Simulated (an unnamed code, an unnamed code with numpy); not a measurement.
# Strain and the band edges of SiO2 (Cristobalite), part 2 of 2

Aim: how do the band edges of SiO2 (Cristobalite) move and split under small strains? The cell was relaxed beforehand at this level; its volume lies 2.6 % over that of the starting entry.

unnamed code; DFT PBEsol, scalar-relativistic, plane waves, PAW; PAW set soft_1.

So far, gap on the ground-state mesh (eV): step 2 (tight relaxation) 5.57; step 3 (effective masses) 5.57.

The database entry behind the starting cell lists a temperature of 340 K, so it need not match the best structure at ambient conditions.

### Step 7. Strained cell: along x, -0.5 %

The same strain reversed: the difference of the two runs gives the linear term.

The cell differs from the one that the last finished run ended in (a 5.054 → 5.004 Å).

Input file input.yaml:

```yaml
crystal:
  lattice:
    - [5.004147118, 0.0, 0.0]
    - [0.0, 5.0292935859, 0.0]
    - [0.0, 0.0, 7.0097951535]
  atoms:
    - { symbol: Si, position: [0.2979689101, 0.2979689101, 0.0] }
    - { symbol: Si, position: [0.2020310899, 0.7979689101, 0.25] }
    - { symbol: Si, position: [0.7020310899, 0.7020310899, 0.5] }
    - { symbol: Si, position: [0.7979689101, 0.2020310899, 0.75] }
    - { symbol: O, position: [0.2396064421, 0.1017010291, 0.1782430572] }
    - { symbol: O, position: [0.3982989709, 0.7396064421, 0.4282430572] }
    - { symbol: O, position: [0.7603935579, 0.8982989709, 0.6782430572] }
    - { symbol: O, position: [0.6017010291, 0.2603935579, 0.9282430572] }
    - { symbol: O, position: [0.7396064421, 0.3982989709, 0.5717569428] }
    - { symbol: O, position: [0.8982989709, 0.7603935579, 0.3217569428] }
    - { symbol: O, position: [0.2603935579, 0.6017010291, 0.0717569428] }
    - { symbol: O, position: [0.1017010291, 0.2396064421, 0.8217569428] }
kpoints:
  mp_grid: { grid: [4, 4, 2] }
hamiltonian:
  xc: pbesol
  pseudopotentials: { kind: paw, paw: { folder: soft_1 }, xc_functional: pbe }
scf:
  occupations: { method: gaussian, width: 0.01 }
  n_extra_bands: 11
output:
  forces: true
  stress: true
  eigenvalues: true
  eigenstates: { kpoints: [[0.0, 0.0, 0.0], [0.0, 0.0, 0.0]] }
  write_potential: true
  volumetric_format: npy
basis:
  ecutwfc: 600.0
relax:
  adjacent_minimum: "off"
  f_tol: 0.002
  max_steps: 30
```

The run is started by

```console
dft run input.yaml --threads 4 --pin off --max-ram 16384MiB --backend cpu --events-out ev --progress --plain --runs-dir out
```

Numbers of over 12 decimals in the logs are rounded to 6 here.

The log of the run:

```text
[...]
Crystal: 12 atoms, lattice volume = 176.418 Å³
Basis set: ecut = 600 eV, 5871 PW (Γ), exchange–correlation on 80×90×120 points (8 copies of the dense FFT grid, shifted against one another)
Bands: 43, of which v1, the nominal top of the filled ones, is band 32 counted from 1 (31 counted from 0)
Symmetry: 4 space group operations
[...]
- { symbol: O, position: [0.239018, 0.101279, 0.177889] }
    - { symbol: O, position: [0.394135, 0.739612, 0.429965] }
    - { symbol: O, position: [0.760982, 0.898721, 0.677889] }
    - { symbol: O, position: [0.605865, 0.260388, 0.929965] }
    - { symbol: O, position: [0.739018, 0.398721, 0.572111] }
    - { symbol: O, position: [0.894135, 0.760388, 0.320035] }
    - { symbol: O, position: [0.260982, 0.601279, 0.072111] }
    - { symbol: O, position: [0.105865, 0.239612, 0.820035] }
[key lines of the parts left out:]
SCF converged after 5 iterations
Free energy (F): -6986.546642 eV
Fermi energy:    3.876708 eV
P = ⅓ Tr σ = 0.0847 GPa (0.847 kbar)
```

Run time: 29 s. Hardware: 4 threads of Arm Neoverse V1, shared host; peak memory 0.68 GiB.

Step by step:

```
step  energy less that of the first step (eV)  largest force component (eV/Å)
   1                                   0.0000                          0.1470
   2                                  -0.0020                          0.0942
   3                                  -0.0042                          0.0075
   4                                  -0.0043                          0.0195
   5                                  -0.0043                          0.0004
```

The run keeps the 4 symmetry operations that it works with, so distortions that break them were not tested.

The atoms that moved most (Å):

```
atom      dx      dy      dz  length
 O10  -0.021   0.000  -0.012   0.024
  O6  -0.021   0.000   0.012   0.024
  O8   0.021   0.000   0.012   0.024
 O12   0.021   0.000  -0.012   0.024
 Si1   0.009  -0.001   0.001   0.010
 Si4   0.009   0.001  -0.001   0.010
 Si2  -0.009  -0.001  -0.001   0.010
 Si3  -0.009   0.001   0.001   0.010
```

The relaxed structure:

```cif
data_structure
_symmetry_space_group_name_H-M 'P 1'
_symmetry_Int_Tables_number 1
_cell_length_a 5.0041
_cell_length_b 5.0293
_cell_length_c 7.0098
_cell_angle_alpha 90.000
_cell_angle_beta 90.000
_cell_angle_gamma 90.000
_cell_volume 176.42
loop_
_atom_site_label
_atom_site_type_symbol
_atom_site_fract_x
_atom_site_fract_y
_atom_site_fract_z
_atom_site_occupancy
Si1 Si 0.29986 0.29779 0.00018 1
Si2 Si 0.20014 0.79779 0.24982 1
Si3 Si 0.70014 0.70221 0.50018 1
Si4 Si 0.79986 0.20221 0.74982 1
O5 O 0.23902 0.10128 0.17789 1
O6 O 0.39414 0.73961 0.42997 1
O7 O 0.76098 0.89872 0.67789 1
O8 O 0.60586 0.26039 0.92997 1
O9 O 0.73902 0.39872 0.57211 1
O10 O 0.89414 0.76039 0.32003 1
O11 O 0.26098 0.60128 0.07211 1
O12 O 0.10586 0.23961 0.82003 1
```

From the run's Fermi level; bands 1 to 32 are filled. Levels at the listed points:

```
k1  k2  k3  band 30 (eV)  band 31 (eV)  band 32 (eV)  band 33 (eV)  band 34 (eV)  band 35 (eV)
 0   0   0         -3.09        -3.068        -2.791         2.791         5.868         5.901
 0   0   0         -3.09        -3.068        -2.791         2.791         5.868         5.901
```

The relaxation ends 0.4 meV an atom lower, with a largest force component of 3.9e-4 eV/Å.

### Step 8. Strained cell: along z, +0.5 %

A stretch along z gives the potentials and stresses for that axis.

The cell differs from the one that the last finished run ended in (a 5.004 → 5.029 Å, c 7.010 → 7.045 Å).

Changes to input.yaml since step 7:

```diff
@@ -2,5 +2,5 @@
   lattice:
-    - [5.004147118, 0.0, 0.0]
+    - [5.0292935859, 0.0, 0.0]
     - [0.0, 5.0292935859, 0.0]
-    - [0.0, 0.0, 7.0097951535]
+    - [0.0, 0.0, 7.0448441293]
   atoms:
```

The log of the run:

```text
[...]
Crystal: 12 atoms, lattice volume = 178.191 Å³
Basis set: ecut = 600 eV, 5921 PW (Γ), exchange–correlation on 90×90×120 points (8 copies of the dense FFT grid, shifted against one another)
Bands: 43, of which v1, the nominal top of the filled ones, is band 32 counted from 1 (31 counted from 0)
Symmetry: 8 space group operations
[...]
- { symbol: O, position: [0.239980, 0.100230, 0.177179] }
    - { symbol: O, position: [0.399770, 0.739980, 0.427179] }
    - { symbol: O, position: [0.760020, 0.899770, 0.677179] }
    - { symbol: O, position: [0.600230, 0.260020, 0.927179] }
    - { symbol: O, position: [0.739980, 0.399770, 0.572821] }
    - { symbol: O, position: [0.899770, 0.760020, 0.322821] }
    - { symbol: O, position: [0.260020, 0.600230, 0.072821] }
    - { symbol: O, position: [0.100230, 0.239980, 0.822821] }
[key lines of the parts left out:]
SCF converged after 4 iterations
Free energy (F): -6986.546855 eV
Fermi energy:    3.794369 eV
P = ⅓ Tr σ = -0.0400 GPa (-0.400 kbar)
```

The job ended after 20 s (4 threads; peak memory 0.64 GiB).

From the run's Fermi level; bands 1 to 32 are filled. Levels at the listed points:

```
k1  k2  k3  band 30 (eV)  band 31 (eV)  band 32 (eV)  band 33 (eV)  band 34 (eV)  band 35 (eV)
 0   0   0        -3.058        -3.058        -2.787         2.787         5.878         5.878
 0   0   0        -3.058        -3.058        -2.787         2.787         5.878         5.878
```

The relaxation ends 0.3 meV an atom lower, with a largest force component of 1.7e-5 eV/Å.

### Step 9. Strained cell: along z, -0.5 %

The same strain reversed: the difference of the two runs gives the linear term.

The cell differs from the one that the last finished run ended in (c 7.045 → 6.975 Å).

Changes to input.yaml since step 8:

```diff
@@ -4,3 +4,3 @@
     - [0.0, 5.0292935859, 0.0]
-    - [0.0, 0.0, 7.0448441293]
+    - [0.0, 0.0, 6.9747461777]
   atoms:
```

The log of the run:

```text
[...]
Crystal: 12 atoms, lattice volume = 176.418 Å³
Basis set: ecut = 600 eV, 5887 PW (Γ), exchange–correlation on 90×90×120 points (8 copies of the dense FFT grid, shifted against one another)
Bands: 43, of which v1, the nominal top of the filled ones, is band 32 counted from 1 (31 counted from 0)
Symmetry: 8 space group operations
[...]
- { symbol: O, position: [0.239239, 0.103120, 0.179289] }
    - { symbol: O, position: [0.396880, 0.739239, 0.429289] }
    - { symbol: O, position: [0.760761, 0.896880, 0.679289] }
    - { symbol: O, position: [0.603120, 0.260761, 0.929289] }
    - { symbol: O, position: [0.739239, 0.396880, 0.570711] }
    - { symbol: O, position: [0.896880, 0.760761, 0.320711] }
    - { symbol: O, position: [0.260761, 0.603120, 0.070711] }
    - { symbol: O, position: [0.103120, 0.239239, 0.820711] }
[key lines of the parts left out:]
SCF converged after 5 iterations
Free energy (F): -6986.546708 eV
Fermi energy:    3.880768 eV
P = ⅓ Tr σ = 0.0533 GPa (0.533 kbar)
```

Wall time 16 s (4 threads); peak memory 0.63 GiB.

From the run's Fermi level; bands 1 to 32 are filled. Levels at the listed points:

```
k1  k2  k3  band 30 (eV)  band 31 (eV)  band 32 (eV)  band 33 (eV)  band 34 (eV)  band 35 (eV)
 0   0   0        -3.084        -3.084        -2.786         2.786         5.888         5.888
 0   0   0        -3.084        -3.084        -2.786         2.786         5.888         5.888
```

The relaxation ends 0.3 meV an atom lower, with a largest force component of 0.0017 eV/Å.

### Step 10. Deformation potentials

Levels of different cells share no zero. Differences between bands need none; single edges are taken against the potential at the nuclei.

This step: DFT PBEsol, scalar-relativistic, plane waves, PAW; PAW set soft_1 (unnamed code with numpy post-processing).

This step gave:

```yaml
modulus_for_uniform_scaling_voigt: 13.6 GPa
conduction_volume_potential: -0.229 eV, from the electrostatic potential at the nuclei
valence_volume_potential: 0.887 eV, from the electrostatic potential at the nuclei
longitudinal_constants: 52.4, 52.4, 43.6 GPa, along x, y and z of the run's Cartesian frame, ions relaxed
effective_acoustic_potentials: 0.23, 1.14 eV, electrons and holes, as the scattering model takes them: the volume part, with a shear part where a uniaxial potential or b and d were obtained; below cubic symmetry the r.m.s. over the strain directions that were run, each counted once
bulk_modulus: 13.2 GPa
volume_deformation_potential_of_the_gap: -1.116 eV, dE_gap/dlnV
pressure_coefficient_of_the_gap: 73.7 meV/GPa
```

Central differences at +-0.005; hydro per unit volume strain; mean over a degenerate set; potential at the nuclei: smooth potential under a Gaussian of 0.2 Å, mean over atoms; neither reference gives absolute potentials. Deformation, by row:

```
strain        band  point  kx (Å⁻¹)  ky (Å⁻¹)  kz (Å⁻¹)  dE/d(strain), from the electrostatic potential at the nuclei (eV)  the same from the deepest semicore band (eV)  lowest branch less the mean (eV)  highest branch less the mean (eV)
 hydro  conduction      Γ         0         0         0                                                             -0.229                                             -                                 -                                  -
 hydro     valence      Γ         0         0         0                                                              0.887                                             -                                 -                                  -
    xx  conduction      Γ         0         0         0                                                             -0.223                                             -                                 -                                  -
    xx     valence      Γ         0         0         0                                                              1.547                                             -                                 -                                  -
    zz  conduction      Γ         0         0         0                                                             -0.234                                             -                                 -                                  -
    zz     valence      Γ         0         0         0                                                             -0.439                                             -                                 -                                  -
```

One per cent more volume, by uniform scaling, moves the gap of 5.57 eV by -11 meV.

### Step 11. What came out

```yaml
modulus_for_uniform_scaling_voigt: 13.6 GPa
conduction_volume_potential: -0.229 eV, from the electrostatic potential at the nuclei
valence_volume_potential: 0.887 eV, from the electrostatic potential at the nuclei
longitudinal_constants: 52.4, 52.4, 43.6 GPa, along x, y and z of the run's Cartesian frame, ions relaxed
effective_acoustic_potentials: 0.23, 1.14 eV, electrons and holes, as the scattering model takes them: the volume part, with a shear part where a uniaxial potential or b and d were obtained; below cubic symmetry the r.m.s. over the strain directions that were run, each counted once
bulk_modulus: 13.2 GPa
volume_deformation_potential_of_the_gap: -1.116 eV, dE_gap/dlnV
pressure_coefficient_of_the_gap: 73.7 meV/GPa
```

In words: The gap changes by -1.12 eV per unit of uniform volume strain, and by 74 meV per GPa of hydrostatic pressure. Uniform shrinking of the cell opens the gap. Pressure strains the axes unevenly, so the pressure coefficient follows from the strain along each axis and is not the volume potential over the bulk modulus. Differences between bands need no reference. Shifts of a single edge depend on the reference, and the one used here is not absolute. The PAW files were made for PBE, whichever functional acts on the valence electrons. Below cubic symmetry pressure strains the axes unequally, so the pressure coefficient is built from the potentials along the axes and differs from −a/B.

[Launcher and loader lines and one remark on files are left out of these logs.]

[Logs are printed without paths, hosts, clocks, repeated set-up lines and the standing remarks that a program may print on its own settings, such as how far it seeks lower states.]

[Hosts, paths, dates, database ids (printed as entryN), source tags and the programs' standing remarks are cut or masked in the printed files.]
